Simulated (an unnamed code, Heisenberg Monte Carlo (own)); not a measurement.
## From J_ij to an ordering temperature, by hand: NiPbO3

Task: from a short table of exchange couplings for NiPbO3, derive the molecular field and what follows from it.

Calculated with the unnamed code; PBEsol with U = 6 eV on Ni d; plane-wave spin-polarised DFT, collinear, default PAW files, exchange couplings from one run's states.

In doubt: warnings of the run leave room for a lower electronic state (unnamed code), so energies may not be the lowest and differences between runs may mislead; couplings from runs with rigid moments are approximate, which bears on exchange couplings and what follows from them.

## Step 1: Starting point

It takes space group R3c (No. 161, trigonal). The conventional cell has a = 5.392 Å, b = 5.392 Å, c = 14.017 Å, α = 90.00°, β = 90.00°, γ = 120.00°. Nearest to Ni lie 6 O at 2.03 to 2.11 Å. Nearest to Pb lie 6 O at 2.15 to 2.30 Å. Nearest to O lie 2 Ni at 2.03 to 2.11 Å and 2 Pb at 2.15 to 2.30 Å. Farther neighbours and most contacts between anions are not listed.

## Step 2: The couplings

input.yaml

```yaml
crystal:
  lattice:
    - [2.6960094919, 1.5565418059, 4.6723632605]
    - [-2.6960094919, 1.5565418059, 4.6723632605]
    - [0.0, -3.1130836118, 4.6723632605]
  atoms:
    - { symbol: Ni, position: [0.00176521, 0.00176521, 0.00176521], spin: 1.6 }
    - { symbol: Ni, position: [0.50176521, 0.50176521, 0.50176521], spin: -1.6 }
    - { symbol: Pb, position: [0.78610771, 0.78610771, 0.78610771] }
    - { symbol: Pb, position: [0.28610771, 0.28610771, 0.28610771] }
    - { symbol: O, position: [0.8705098, 0.62492632, 0.21572921] }
    - { symbol: O, position: [0.62492632, 0.21572921, 0.8705098] }
    - { symbol: O, position: [0.21572921, 0.8705098, 0.62492632] }
    - { symbol: O, position: [0.3705098, 0.71572921, 0.12492632] }
    - { symbol: O, position: [0.71572921, 0.12492632, 0.3705098] }
    - { symbol: O, position: [0.12492632, 0.3705098, 0.71572921] }
magnetization:
  spin_polarized: true
kpoints:
  mp_grid: { grid: [6, 6, 6] }
  band_path:
    path:
      - [0.0, 0.0, 0.0]
      - [-0.5, -0.5, -0.5]
      - [-0.5, -0.2406539565, -0.7593460435]
      - [-0.2406539565, 0.2406539565, -0.5]
      - [0.0, 0.0, -0.5]
      - [0.0, 0.0, 0.0]
      - [0.0, 0.3703269782, -0.3703269783]
    npoints: 11
hamiltonian:
  xc: pbesol
  hubbard:
    sites: [{ species: Ni, l: d, u_eff: 6.0, starting_ns: occupation_matrices }]
    projectors: ortho-atomic
scf:
  occupations: { method: fermi_dirac, width: 0.05 }
  lower_state_search: "off"
output:
  write_bands: true
  eigenstates:
    nscf_kmesh: { grid: [6, 6, 6] }
    top_band: c100
    exchange_couplings: { magnetic: [{ species: Ni }] }
checkpoint:
  read: ground.run
```

The run is started by

```sh
$ dft run input.yaml --threads 4 --pin off --max-ram 15360MiB --backend cpu --events-out ev --progress --plain --runs-dir out
```

Numbers of over 12 decimals in the logs are rounded to 6 here.

The log of the run:

```text
[...]
k-point 1 ↑: bands = [... 46 lower, 9.1789, 9.2862, 9.8423, 9.9953, 10.9327, 12.6751, 14.2675, 14.3006, ... 8 higher]
  k-point 2 ↑: bands = [... 46 lower, 9.0293, 9.1322, 9.7558, 10.1014, 11.7241, 12.6561, 14.1980, 14.2479, ... 8 higher]
  k-point 39 ↓: bands = [... 46 lower, 9.1770, 9.1770, 10.0073, 10.0073, 12.4137, 12.4295, 14.1533, 14.1533, ... 8 higher]
Occupation matrices written to <dir>
[key lines of the parts left out:]
SCF converged after 15 iterations
Magnetization: -0.0000 μB (50.0000 up, 50.0000 down)
Free energy (F): -38475.048755 eV
Fermi energy:    10.334863 eV
```

It took 9.3 min on 4 threads of Arm Neoverse V2, shared host; peak memory 2.5 GiB.

This run about the antiferromagnetic state, at constrained moments, gave the couplings below. The convention is E = −Σ J_ij e_i·e_j over ordered pairs of unit vectors, so every pair counts twice and J > 0 favours parallel moments. The Ni atoms that carry the moments see the same couplings, so one of them stands for all; s is +1 for neighbours whose moment is parallel in this state and −1 for opposed ones.

| distance (Å) | neighbours z | s | J (meV) |
| --- | --- | --- | --- |
| 3.89 | 6 | -1 | -4.42 |
| 5.39 | 6 | +1 | -0.0833 |
| 5.61 | 6 | +1 | -0.116 |

Shells beyond 5.61 Å are left out: from this cut on the running sum stays, over the next shells, within 2.5 % of the sum out to 11.5 Å, so closeness to the program's value is partly built in; the exercise shows the formula.

## Step 3: The molecular field

Replace the neighbours of one spin by their thermal mean, ⟨e_j⟩ = s_j m ẑ. Since each pair enters the energy twice, the spin feels E = −h e_z with h = 2 J₀ m and J₀ = Σ z s J. A classical unit vector in this field has m = L(h/k_BT), and the Langevin function starts as L(x) ≈ x/3. A solution with m ≠ 0 first appears where 2 J₀/(3 k_BT) = 1.

| distance (Å) | z × s × J | term (meV) | running J₀ (meV) | 2 J₀/3k_B (K) |
| --- | --- | --- | --- | --- |
| 3.89 | 6 × (-1) × (-4.42) | 26.5 | 26.5 | 205 |
| 5.39 | 6 × (+1) × (-0.0833) | -0.500 | 26.0 | 201 |
| 5.61 | 6 × (+1) × (-0.116) | -0.696 | 25.3 | 196 |

With k_B = 0.08617 meV/K: T = 2 × 25.32 / (3 × 0.08617) = 196 K. The program, summing all shells, gives 196 K.

## Step 4: A check against total energies

The energy of a collinear order is −Σ z s J a spin, with the signs s of that order. Summed by program over every pair out to 11.5 Å, against the free energies of self-consistent runs at a smearing of 0.05 eV (meV a magnetic atom, above «antiferro +−»; q in fractions of the reciprocal vectors of the smallest cell):

| typed order | from the couplings | self-consistent | largest moment (μB) |
| --- | --- | --- | --- |
| ferro ++ | 53.1 | 53.5 | 1.68 |

## Step 5: What came out

| Quantity | Value |
| --- | --- |
| J₀ from the table | 25.3 meV |
| mean-field temperature by hand | 196 K |
| mean-field temperature of the program | 196 K |

What this shows: The table gives J₀ = 25.3 meV and a mean-field temperature of 196 K, 0.11 % from the program's value. Summed by distance, the neighbours at 3.89 Å support the order most, with 26.5 meV. The couplings miss the energies of the other orders by up to 1 %; leaving out the last 1 Å of pairs moves the sums by up to 0.0126 meV. Fluctuations lower the estimate: 125 K by Tyablikov, 133 K by Monte Carlo (own code), smoothed heat-capacity peak and 147 K by its susceptibility peak, against 196 K in mean field.

Caveats: In sibling runs with other settings (the kind of rotation, the Hubbard U and strain; 1 of 9 at rigid moments) the mean-field temperature, where this order stays the lowest by its couplings, runs from 114 to 322 K. This exercise is set only for crystals whose listed pairs give the program's mean-field value within 4 %, so that agreement is no test of the method. Temperatures are for classical spins of fixed length. The cell is a computed entry of a database, at its computed volume; whether it is the phase that this substance takes at low temperature was not checked, so the results belong to this structure alone. The program's own search for lower states was off in the run that this rests on.

[Logs and program files are shortened in this print: banners, set-up blocks, solver, clock and traceback lines can be left out without a mark of their own.]

[Logs are printed without paths, hosts, clocks, repeated set-up lines and the standing remarks that a program may print on its own settings, such as how far it seeks lower states.]

[Hosts, paths, dates, database ids (printed as entryN), source tags and the programs' standing remarks are cut or masked in the printed files.]

[Where a cell is said to come from a database of computed structures, the database is the Materials Project.]
